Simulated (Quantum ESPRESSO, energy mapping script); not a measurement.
# NaNiO2: exchange couplings from total energies

Aim: the exchange couplings of NaNiO2 from the energies of a few collinear orders, and the ordering temperature that they give.

Calculated with Quantum ESPRESSO 7.5; PBE with U = 3 eV on Ni d, ortho-atomic projectors; plane waves, U on orthogonalised atomic orbitals unless named otherwise, collinear spin, no spin–orbit coupling.

### 1. The structure

The structure is monoclinic, space group C2/m (No. 12). The conventional cell has a = 5.330 Å, b = 2.860 Å, c = 5.590 Å, α = 90.00°, β = 110.50°, γ = 90.00°. Na has 6 O at 2.29 to 2.34 Å nearest. Nearest to Ni lie 6 O at 1.95 to 2.17 Å. Nearest to O lie 3 Ni at 1.95 to 2.17 Å and 3 Na at 2.29 to 2.34 Å. Farther neighbours and most contacts between anions are not listed.

As a file:

```cif
data_structure
_symmetry_space_group_name_H-M 'C2/m'
_symmetry_Int_Tables_number 12
_cell_length_a 5.3300
_cell_length_b 2.8600
_cell_length_c 5.5900
_cell_angle_alpha 90.000
_cell_angle_beta 110.500
_cell_angle_gamma 90.000
_cell_volume 79.82
loop_
_atom_site_label
_atom_site_type_symbol
_atom_site_symmetry_multiplicity
_atom_site_Wyckoff_symbol
_atom_site_fract_x
_atom_site_fract_y
_atom_site_fract_z
_atom_site_occupancy
Na1 Na 2 d 0.00000 0.50000 0.50000 1
Ni1 Ni 2 a 0.00000 0.00000 0.00000 1
O1 O 4 i 0.27800 0.00000 0.79500 1
```

The U corrects the self-interaction that lets semilocal functionals spread d and f electrons too far. Its value here is typed, not computed. These runs use Quantum ESPRESSO.

### 2. Parallel start in cell A (8 atoms)

The parallel order is the zero of energy for this cell and mesh.

The potential files are GBRV's for PBE; pw.x takes the functional from them. The tables below number the atoms in the order of the source structure, while pw.in lists the atoms with a U first.

The input, pw.in:

```
&control
  calculation = 'scf'
  prefix = 'pw'
  outdir = './tmp/'
  pseudo_dir = './pseudo/'
  verbosity = 'low'
/
&system
  ibrav = 0
  nat = 8
  ntyp = 3
  ecutwfc = 45
  ecutrho = 360
  nbnd = 55
  occupations = 'smearing'
  smearing = 'fd'
  degauss = 0.00367493
  nspin = 2
  starting_magnetization(1) = 0.1111
/
&electrons
  conv_thr = 2.0e-08
  electron_maxstep = 120
  mixing_beta = 0.3
  mixing_mode = 'plain'
/
ATOMIC_SPECIES
  Ni 58.6934 Ni.upf
  Na 22.9898 Na.upf
  O 15.9990 O.upf
CELL_PARAMETERS angstrom
  2.66500000 -1.43000000 0.00000000
  -2.66500000 -4.29000000 0.00000000
  -0.70734074 1.43000000 -5.23599754
ATOMIC_POSITIONS crystal
  Ni 0.00000000 0.00000000 0.00000000
  Ni 0.50000000 0.50000000 0.00000000
  Na 0.25000000 0.75000000 0.50000000
  Na 0.75000000 0.25000000 0.50000000
  O 0.62200000 0.86100000 0.20500000
  O 0.12200000 0.36100000 0.20500000
  O 0.87800000 0.63900000 0.79500000
  O 0.37800000 0.13900000 0.79500000
K_POINTS automatic
  7 4 4 0 0 0
HUBBARD {ortho-atomic}
U Ni-3d 3
```

The run is started by

```console
$ OMP_NUM_THREADS=1 mpirun -n 8 pw.x -nk 8 -in pw.in > pw.out
```

Output:

```text
Program PWSCF v.7.5 starts
[...]
unit-cell volume          =     538.6284 (a.u.)^3
     number of atoms/cell      =            8
[...]
number of electrons       =        78.00
     number of Kohn-Sham states=           55
     kinetic-energy cutoff     =      45.0000  Ry
     charge density cutoff     =     360.0000  Ry
     scf convergence threshold =      2.0E-08
[...]
Exchange-correlation= SLA  PW   PBE  PBE
[...]
Hubbard projectors: ortho-atomic
     Hubbard parameters of DFT+U (Dudarev formulation) in eV:
[...]
atomic species   magnetization
[...]
2 Sym. Ops., with inversion, found
[...]
number of k points=    58  Fermi-Dirac smearing, width (Ry)=  0.0037
[...]
Number of occupied Hubbard levels =   16.0000
     Atomic wfc used for Hubbard projectors are orthogonalized
[...]
iteration #  1     ecut=    45.00 Ry     beta= 0.30
[...]
Number of occupied Hubbard levels =   11.8026
     total energy              =   -1000.01019557 Ry
     estimated scf accuracy    <      23.20980291 Ry
     total magnetization       =     6.39 Bohr mag/cell
     absolute magnetization    =     6.48 Bohr mag/cell
     iteration #  2     ecut=    45.00 Ry     beta= 0.30
[...]
total energy              =   -1004.43395178 Ry
     estimated scf accuracy    <      16.04997855 Ry
     total magnetization       =     1.22 Bohr mag/cell
     absolute magnetization    =     1.23 Bohr mag/cell
     iteration #  3     ecut=    45.00 Ry     beta= 0.30
[...]
total energy              =   -1006.07820610 Ry
     estimated scf accuracy    <       0.76189430 Ry
     total magnetization       =     4.64 Bohr mag/cell
     absolute magnetization    =     4.67 Bohr mag/cell
     iteration #  4     ecut=    45.00 Ry     beta= 0.30
[...]
total energy              =   -1006.22643660 Ry
     estimated scf accuracy    <       0.55816487 Ry
     total magnetization       =     2.07 Bohr mag/cell
     absolute magnetization    =     2.62 Bohr mag/cell
     iteration #  5     ecut=    45.00 Ry     beta= 0.30
[...]
total energy              =   -1006.31427453 Ry
     estimated scf accuracy    <       0.13441735 Ry
     total magnetization       =     2.07 Bohr mag/cell
     absolute magnetization    =     2.72 Bohr mag/cell
     iteration #  6     ecut=    45.00 Ry     beta= 0.30
[...]
total energy              =   -1006.31944387 Ry
     estimated scf accuracy    <       0.08087407 Ry
     total magnetization       =     2.00 Bohr mag/cell
     absolute magnetization    =     2.55 Bohr mag/cell
     iteration #  7     ecut=    45.00 Ry     beta= 0.30
[...]
total energy              =   -1006.32787702 Ry
     estimated scf accuracy    <       0.01203347 Ry
     total magnetization       =     2.00 Bohr mag/cell
     absolute magnetization    =     2.50 Bohr mag/cell
     iteration #  8     ecut=    45.00 Ry     beta= 0.30
[...]
total energy              =   -1006.32983914 Ry
     estimated scf accuracy    <       0.00331184 Ry
     total magnetization       =     2.00 Bohr mag/cell
     absolute magnetization    =     2.48 Bohr mag/cell
     iteration #  9     ecut=    45.00 Ry     beta= 0.30
[...]
total energy              =   -1006.33097085 Ry
     estimated scf accuracy    <       0.00156744 Ry
     total magnetization       =     2.00 Bohr mag/cell
     absolute magnetization    =     2.43 Bohr mag/cell
     iteration # 10     ecut=    45.00 Ry     beta= 0.30
[...]
total energy              =   -1006.33183784 Ry
     estimated scf accuracy    <       0.00066395 Ry
     total magnetization       =     2.00 Bohr mag/cell
     absolute magnetization    =     2.34 Bohr mag/cell
[...]
total energy              =   -1006.33258828 Ry
[...]
iteration # 15     ecut=    45.00 Ry     beta= 0.30
[...]
total energy              =   -1006.33259241 Ry
     estimated scf accuracy    <       0.00000058 Ry
     total magnetization       =     2.00 Bohr mag/cell
     absolute magnetization    =     2.17 Bohr mag/cell
     iteration # 16     ecut=    45.00 Ry     beta= 0.30
[...]
total energy              =   -1006.33259268 Ry
     estimated scf accuracy    <       0.00000025 Ry
     total magnetization       =     2.00 Bohr mag/cell
     absolute magnetization    =     2.17 Bohr mag/cell
     iteration # 17     ecut=    45.00 Ry     beta= 0.30
[...]
total energy              =   -1006.33259280 Ry
     estimated scf accuracy    <       0.00000008 Ry
     total magnetization       =     2.00 Bohr mag/cell
     absolute magnetization    =     2.17 Bohr mag/cell
     iteration # 18     ecut=    45.00 Ry     beta= 0.30
[...]
total energy              =   -1006.33259284 Ry
     estimated scf accuracy    <       0.00000003 Ry
     total magnetization       =     2.00 Bohr mag/cell
     absolute magnetization    =     2.17 Bohr mag/cell
     iteration # 19     ecut=    45.00 Ry     beta= 0.30
[...]
Magnetic moment per site  (integrated on atomic sphere of radius R)
     atom   1 (R=0.266)  charge= 15.2805  magn=  0.8423
     atom   2 (R=0.266)  charge= 15.2805  magn=  0.8423
     atom   3 (R=0.312)  charge=  7.9742  magn=  0.0025
     atom   4 (R=0.312)  charge=  7.9742  magn=  0.0025
     atom   5 (R=0.266)  charge=  5.3234  magn=  0.0601
     atom   6 (R=0.266)  charge=  5.3234  magn=  0.0601
     atom   7 (R=0.266)  charge=  5.3234  magn=  0.0601
     atom   8 (R=0.266)  charge=  5.3234  magn=  0.0601
     End of self-consistent calculation
     =================== HUBBARD OCCUPATIONS ===================
     ------------------------ ATOM    1 ------------------------
     Tr[ns(  1)] (up, down, total) =   4.53171  3.67977  8.21149
     Atomic magnetic moment for atom   1 =   0.85194
     SPIN  1
     eigenvalues:
       0.559  0.988  0.994  0.994  0.996
     eigenvectors (columns):
       0.000 -0.364  0.041 -0.540 -0.758
      -0.001 -0.822  0.014 -0.195  0.535
      -0.831  0.003  0.554  0.037  0.002
      -0.001 -0.437 -0.053  0.816 -0.374
       0.556  0.003  0.829  0.057  0.003
     occupation matrix ns (before diag.):
       0.995 -0.003  0.000 -0.000 -0.000
      -0.003  0.991 -0.000 -0.003  0.000
       0.000 -0.000  0.693 -0.000  0.201
      -0.000 -0.003 -0.000  0.993  0.000
[...]
SPIN  2
     eigenvalues:
[...]
eigenvectors (columns):
[...]
occupation matrix ns (before diag.):
[...]
------------------------ ATOM    2 ------------------------
     Tr[ns(  2)] (up, down, total) =   4.53170  3.67976  8.21146
     Atomic magnetic moment for atom   2 =   0.85194
     SPIN  1
     eigenvalues:
[...]
eigenvectors (columns):
[...]
occupation matrix ns (before diag.):
[...]
SPIN  2
     eigenvalues:
[...]
eigenvectors (columns):
[...]
occupation matrix ns (before diag.):
       0.989  0.025 -0.000  0.021  0.000
       0.025  0.565  0.000 -0.340 -0.000
      -0.000  0.000  0.615  0.000  0.273
       0.021 -0.340  0.000  0.720 -0.000
       0.000 -0.000  0.273 -0.000  0.791
     Number of occupied Hubbard levels =   16.4229
     Number of k-points >= 100: set verbosity='high' to print the bands.
     the Fermi energy is     9.1388 ev
!    total energy              =   -1006.33259289 Ry
     estimated scf accuracy    <          9.6E-09 Ry
     smearing contrib. (-TS)   =      -0.00009357 Ry
     internal energy E=F+TS    =   -1006.33249931 Ry
     The total energy is F=E-TS. E is the sum of the following terms:
     one-electron contribution =    -690.87855979 Ry
     hartree contribution      =     383.16077172 Ry
     xc contribution           =    -129.04512948 Ry
     ewald contribution        =    -569.73519437 Ry
     Hubbard energy            =       0.16561260 Ry
     total magnetization       =     2.00 Bohr mag/cell
     absolute magnetization    =     2.17 Bohr mag/cell
     convergence has been achieved in  19 iterations
=------------------------------------------------------------------------------=
   JOB DONE.
=------------------------------------------------------------------------------=
```

It took 92 s on 8 MPI ranks of Arm Neoverse V1, shared host; peak memory 1.2 GiB; 12 min of CPU time.

Spin moment in the sphere by atom:

```tsv
atom	spin moment in the sphere (μB)
Na1	0.003
Na2	0.003
Ni3	0.842
Ni4	0.842
O5	0.060
O6	0.060
O7	0.060
O8	0.060
```

The run ends ferromagnetic.

### 3. Run 2 (compensated +−; cell A, 8 atoms)

This order reverses 2 of the 2 neighbours at 2.86 Å, 2 of the 4 neighbours at 3.02 Å and 2 of the 4 neighbours at 5.47 Å, counted for an average magnetic atom.

pw.in: that of step 2 with these lines changed.

```diff
@@ -10,6 +10,6 @@
   nat = 8
-  ntyp = 3
+  ntyp = 4
   ecutwfc = 45
   ecutrho = 360
-  nbnd = 55
+  nbnd = 52
   occupations = 'smearing'
@@ -19,2 +19,3 @@
   starting_magnetization(1) = 0.1111
+  starting_magnetization(2) = -0.1111
 /
@@ -27,3 +28,4 @@
 ATOMIC_SPECIES
-  Ni 58.6934 Ni.upf
+  Ni1 58.6934 Ni.upf
+  Ni2 58.6934 Ni.upf
   Na 22.9898 Na.upf
@@ -35,4 +37,4 @@
 ATOMIC_POSITIONS crystal
-  Ni 0.00000000 0.00000000 0.00000000
-  Ni 0.50000000 0.50000000 0.00000000
+  Ni1 0.00000000 0.00000000 0.00000000
+  Ni2 0.50000000 0.50000000 0.00000000
   Na 0.25000000 0.75000000 0.50000000
@@ -46,2 +48,3 @@
 HUBBARD {ortho-atomic}
-U Ni-3d 3
+U Ni1-3d 3
+U Ni2-3d 3
```

Output:

```text
[banner, memory and clock lines left out]
Program PWSCF v.7.5 starts
[...]
unit-cell volume          =     538.6284 (a.u.)^3
     number of atoms/cell      =            8
[...]
number of electrons       =        78.00
     number of Kohn-Sham states=           52
     kinetic-energy cutoff     =      45.0000  Ry
     charge density cutoff     =     360.0000  Ry
     scf convergence threshold =      2.0E-08
[...]
Exchange-correlation= SLA  PW   PBE  PBE
[...]
Hubbard projectors: ortho-atomic
     Hubbard parameters of DFT+U (Dudarev formulation) in eV:
[...]
atomic species   magnetization
[...]
2 Sym. Ops., with inversion, found
[...]
number of k points=    58  Fermi-Dirac smearing, width (Ry)=  0.0037
[...]
Number of occupied Hubbard levels =   16.0000
     Atomic wfc used for Hubbard projectors are orthogonalized
[...]
iteration #  1     ecut=    45.00 Ry     beta= 0.30
[...]
Number of occupied Hubbard levels =   11.8147
     total energy              =   -1000.02010054 Ry
     estimated scf accuracy    <      23.07299375 Ry
     total magnetization       =     0.00 Bohr mag/cell
     absolute magnetization    =     5.95 Bohr mag/cell
     iteration #  2     ecut=    45.00 Ry     beta= 0.30
[...]
total energy              =   -1004.43072959 Ry
     estimated scf accuracy    <      15.98042109 Ry
     total magnetization       =     0.00 Bohr mag/cell
     absolute magnetization    =     0.77 Bohr mag/cell
     iteration #  3     ecut=    45.00 Ry     beta= 0.30
[...]
total energy              =   -1006.09520574 Ry
     estimated scf accuracy    <       0.75895217 Ry
     total magnetization       =    -0.00 Bohr mag/cell
     absolute magnetization    =     4.21 Bohr mag/cell
[...]
total energy              =   -1006.33202619 Ry
[...]
iteration # 18     ecut=    45.00 Ry     beta= 0.30
[...]
total energy              =   -1006.33202624 Ry
     estimated scf accuracy    <       0.00000003 Ry
     total magnetization       =    -0.00 Bohr mag/cell
     absolute magnetization    =     2.24 Bohr mag/cell
     iteration # 19     ecut=    45.00 Ry     beta= 0.30
[...]
Magnetic moment per site  (integrated on atomic sphere of radius R)
     atom   1 (R=0.266)  charge= 15.2802  magn=  0.8391
     atom   2 (R=0.266)  charge= 15.2802  magn= -0.8391
     atom   3 (R=0.312)  charge=  7.9742  magn=  0.0000
[...]
atom   7 (R=0.266)  charge=  5.3236  magn= -0.0959
     atom   8 (R=0.266)  charge=  5.3236  magn=  0.0960
     End of self-consistent calculation
     =================== HUBBARD OCCUPATIONS ===================
     ------------------------ ATOM    1 ------------------------
     Tr[ns(  1)] (up, down, total) =   4.53038  3.68029  8.21066
     Atomic magnetic moment for atom   1 =   0.85009
     SPIN  1
     eigenvalues:
       0.559  0.990  0.993  0.994  0.995
     eigenvectors (columns):
      -0.013 -0.449 -0.269  0.040 -0.851
      -0.012 -0.792 -0.067 -0.438  0.419
[...]
occupation matrix ns (before diag.):
[...]
SPIN  2
     eigenvalues:
[...]
eigenvectors (columns):
[...]
occupation matrix ns (before diag.):
[...]
------------------------ ATOM    2 ------------------------
     Tr[ns(  2)] (up, down, total) =   3.68026  4.53039  8.21065
     Atomic magnetic moment for atom   2 =  -0.85013
     SPIN  1
     eigenvalues:
[...]
eigenvectors (columns):
[...]
occupation matrix ns (before diag.):
[...]
SPIN  2
     eigenvalues:
[...]
eigenvectors (columns):
[...]
occupation matrix ns (before diag.):
[...]
-0.001 -0.001  0.000  0.993 -0.001
       0.003  0.003  0.203 -0.001  0.853
     Number of occupied Hubbard levels =   16.4213
     Number of k-points >= 100: set verbosity='high' to print the bands.
     the Fermi energy is     9.1452 ev
!    total energy              =   -1006.33202627 Ry
     estimated scf accuracy    <       0.00000001 Ry
     smearing contrib. (-TS)   =      -0.00005816 Ry
     internal energy E=F+TS    =   -1006.33196811 Ry
     The total energy is F=E-TS. E is the sum of the following terms:
     one-electron contribution =    -690.87019597 Ry
     hartree contribution      =     383.15448536 Ry
     xc contribution           =    -129.04604889 Ry
     ewald contribution        =    -569.73519437 Ry
     Hubbard energy            =       0.16498576 Ry
     total magnetization       =    -0.00 Bohr mag/cell
     absolute magnetization    =     2.24 Bohr mag/cell
     convergence has been achieved in  19 iterations
```

Elapsed: 86 s, on 8 MPI ranks; peak memory 1.2 GiB.

Spin moment in the sphere by atom:

```tsv
atom	spin moment in the sphere (μB)
Na1	0.000
Na2	0.000
Ni3	0.839
Ni4	-0.839
O5	0.096
O6	-0.096
O7	-0.096
O8	0.096
```

The run ends antiferromagnetic, 3.73 meV a magnetic atom above the parallel order of its cell, a difference that unlike orbital or electronic states can set, not exchange alone.

### 4. Order 3: parallel, cell B of 8 atoms

A new cell needs its own zero of energy.

This run holds the same structure in another cell (a 3.024 → 2.860 Å, b 5.050 → 5.330 Å, c 5.474 → 5.590 Å, α 98.8 → 110.5°, β 103.7 → 90.0°, γ 93.6 → 90.0°).

The input, pw.in:

```
&control
  calculation = 'scf'
  prefix = 'pw'
  outdir = './tmp/'
  pseudo_dir = './pseudo/'
  verbosity = 'low'
/
&system
  ibrav = 0
  nat = 8
  ntyp = 3
  ecutwfc = 45
  ecutrho = 360
  nbnd = 55
  occupations = 'smearing'
  smearing = 'fd'
  degauss = 0.00367493
  nspin = 2
  starting_magnetization(1) = 0.1111
/
&electrons
  conv_thr = 2.0e-08
  electron_maxstep = 120
  mixing_beta = 0.3
  mixing_mode = 'plain'
/
ATOMIC_SPECIES
  Ni 58.6934 Ni.upf
  Na 22.9898 Na.upf
  O 15.9990 O.upf
CELL_PARAMETERS angstrom
  0.00000000 -2.86000000 0.00000000
  5.33000000 0.00000000 0.00000000
  -1.95765926 0.00000000 5.23599754
ATOMIC_POSITIONS crystal
  Ni 0.00000000 0.00000000 0.00000000
  Ni 0.50000000 0.50000000 0.00000000
  Na 0.00000000 0.50000000 0.50000000
  Na 0.50000000 0.00000000 0.50000000
  O 0.00000000 0.27800000 0.79500000
  O 0.50000000 0.77800000 0.79500000
  O 0.00000000 0.72200000 0.20500000
  O 0.50000000 0.22200000 0.20500000
K_POINTS automatic
  7 4 4 0 0 0
HUBBARD {ortho-atomic}
U Ni-3d 3
```

Output:

```text
[banner, memory and clock lines left out]
Program PWSCF v.7.5 starts
[...]
unit-cell volume          =     538.6284 (a.u.)^3
     number of atoms/cell      =            8
[...]
number of electrons       =        78.00
     number of Kohn-Sham states=           55
     kinetic-energy cutoff     =      45.0000  Ry
     charge density cutoff     =     360.0000  Ry
[...]
The total energy is F=E-TS. E is the sum of the following terms:
     one-electron contribution =    -690.87891511 Ry
     hartree contribution      =     383.16118495 Ry
     xc contribution           =    -129.04515349 Ry
     ewald contribution        =    -569.73519437 Ry
     Hubbard energy            =       0.16562498 Ry
     total magnetization       =     2.00 Bohr mag/cell
     absolute magnetization    =     2.17 Bohr mag/cell
     convergence has been achieved in  18 iterations
[key lines of the parts left out:]
!    total energy              =   -1006.33257761 Ry
the Fermi energy is     9.1206 ev
```

It took 60 s on 8 MPI ranks; peak memory 1.2 GiB; 8 min of CPU time.

The run ends ferromagnetic. For each magnetic atom its energy differs from the parallel run of the first cell by 0.21 meV, an error that one common reference would have brought in.

### 5. Run 4 (compensated +−; cell B, 8 atoms)

This order reverses 0 of the 2 neighbours at 2.86 Å, 4 of the 4 neighbours at 3.02 Å and 4 of the 4 neighbours at 5.47 Å, counted for an average magnetic atom.

pw.in: that of step 4 with these lines changed.

```diff
@@ -10,6 +10,6 @@
   nat = 8
-  ntyp = 3
+  ntyp = 4
   ecutwfc = 45
   ecutrho = 360
-  nbnd = 55
+  nbnd = 52
   occupations = 'smearing'
@@ -19,2 +19,3 @@
   starting_magnetization(1) = 0.1111
+  starting_magnetization(2) = -0.1111
 /
@@ -27,3 +28,4 @@
 ATOMIC_SPECIES
-  Ni 58.6934 Ni.upf
+  Ni1 58.6934 Ni.upf
+  Ni2 58.6934 Ni.upf
   Na 22.9898 Na.upf
@@ -35,4 +37,4 @@
 ATOMIC_POSITIONS crystal
-  Ni 0.00000000 0.00000000 0.00000000
-  Ni 0.50000000 0.50000000 0.00000000
+  Ni1 0.00000000 0.00000000 0.00000000
+  Ni2 0.50000000 0.50000000 0.00000000
   Na 0.00000000 0.50000000 0.50000000
@@ -46,2 +48,3 @@
 HUBBARD {ortho-atomic}
-U Ni-3d 3
+U Ni1-3d 3
+U Ni2-3d 3
```

Output:

```text
[banner, memory and clock lines left out]
Program PWSCF v.7.5 starts
[...]
unit-cell volume          =     538.6284 (a.u.)^3
     number of atoms/cell      =            8
[...]
number of electrons       =        78.00
     number of Kohn-Sham states=           52
     kinetic-energy cutoff     =      45.0000  Ry
     charge density cutoff     =     360.0000  Ry
[...]
The total energy is F=E-TS. E is the sum of the following terms:
     one-electron contribution =    -690.85964304 Ry
     hartree contribution      =     383.14841637 Ry
     xc contribution           =    -129.04956985 Ry
     ewald contribution        =    -569.73519437 Ry
     Hubbard energy            =       0.16398434 Ry
     total magnetization       =    -0.00 Bohr mag/cell
     absolute magnetization    =     2.42 Bohr mag/cell
     convergence has been achieved in  18 iterations
[key lines of the parts left out:]
!    total energy              =   -1006.33205930 Ry
the Fermi energy is     9.0831 ev
```

Elapsed: 58 s, on 8 MPI ranks; peak memory 1.2 GiB.

The run ends antiferromagnetic, 3.28 meV a magnetic atom above the parallel order of its cell, a difference that unlike orbital or electronic states can set, not exchange alone.

(Part 1 of 2 ends here.)

[Logs and program files are shortened in this print: banners, set-up blocks, solver, clock and traceback lines can be left out without a mark of their own.]

[Logs are printed without paths, hosts, clocks, repeated set-up lines and the standing remarks that a program may print on its own settings, such as how far it seeks lower states.]

[Hosts, paths, dates, database ids (printed as entryN), source tags and the programs' standing remarks are cut or masked in the printed files.]

[Where a cell is said to come from a database of computed structures, the database is the Materials Project.]
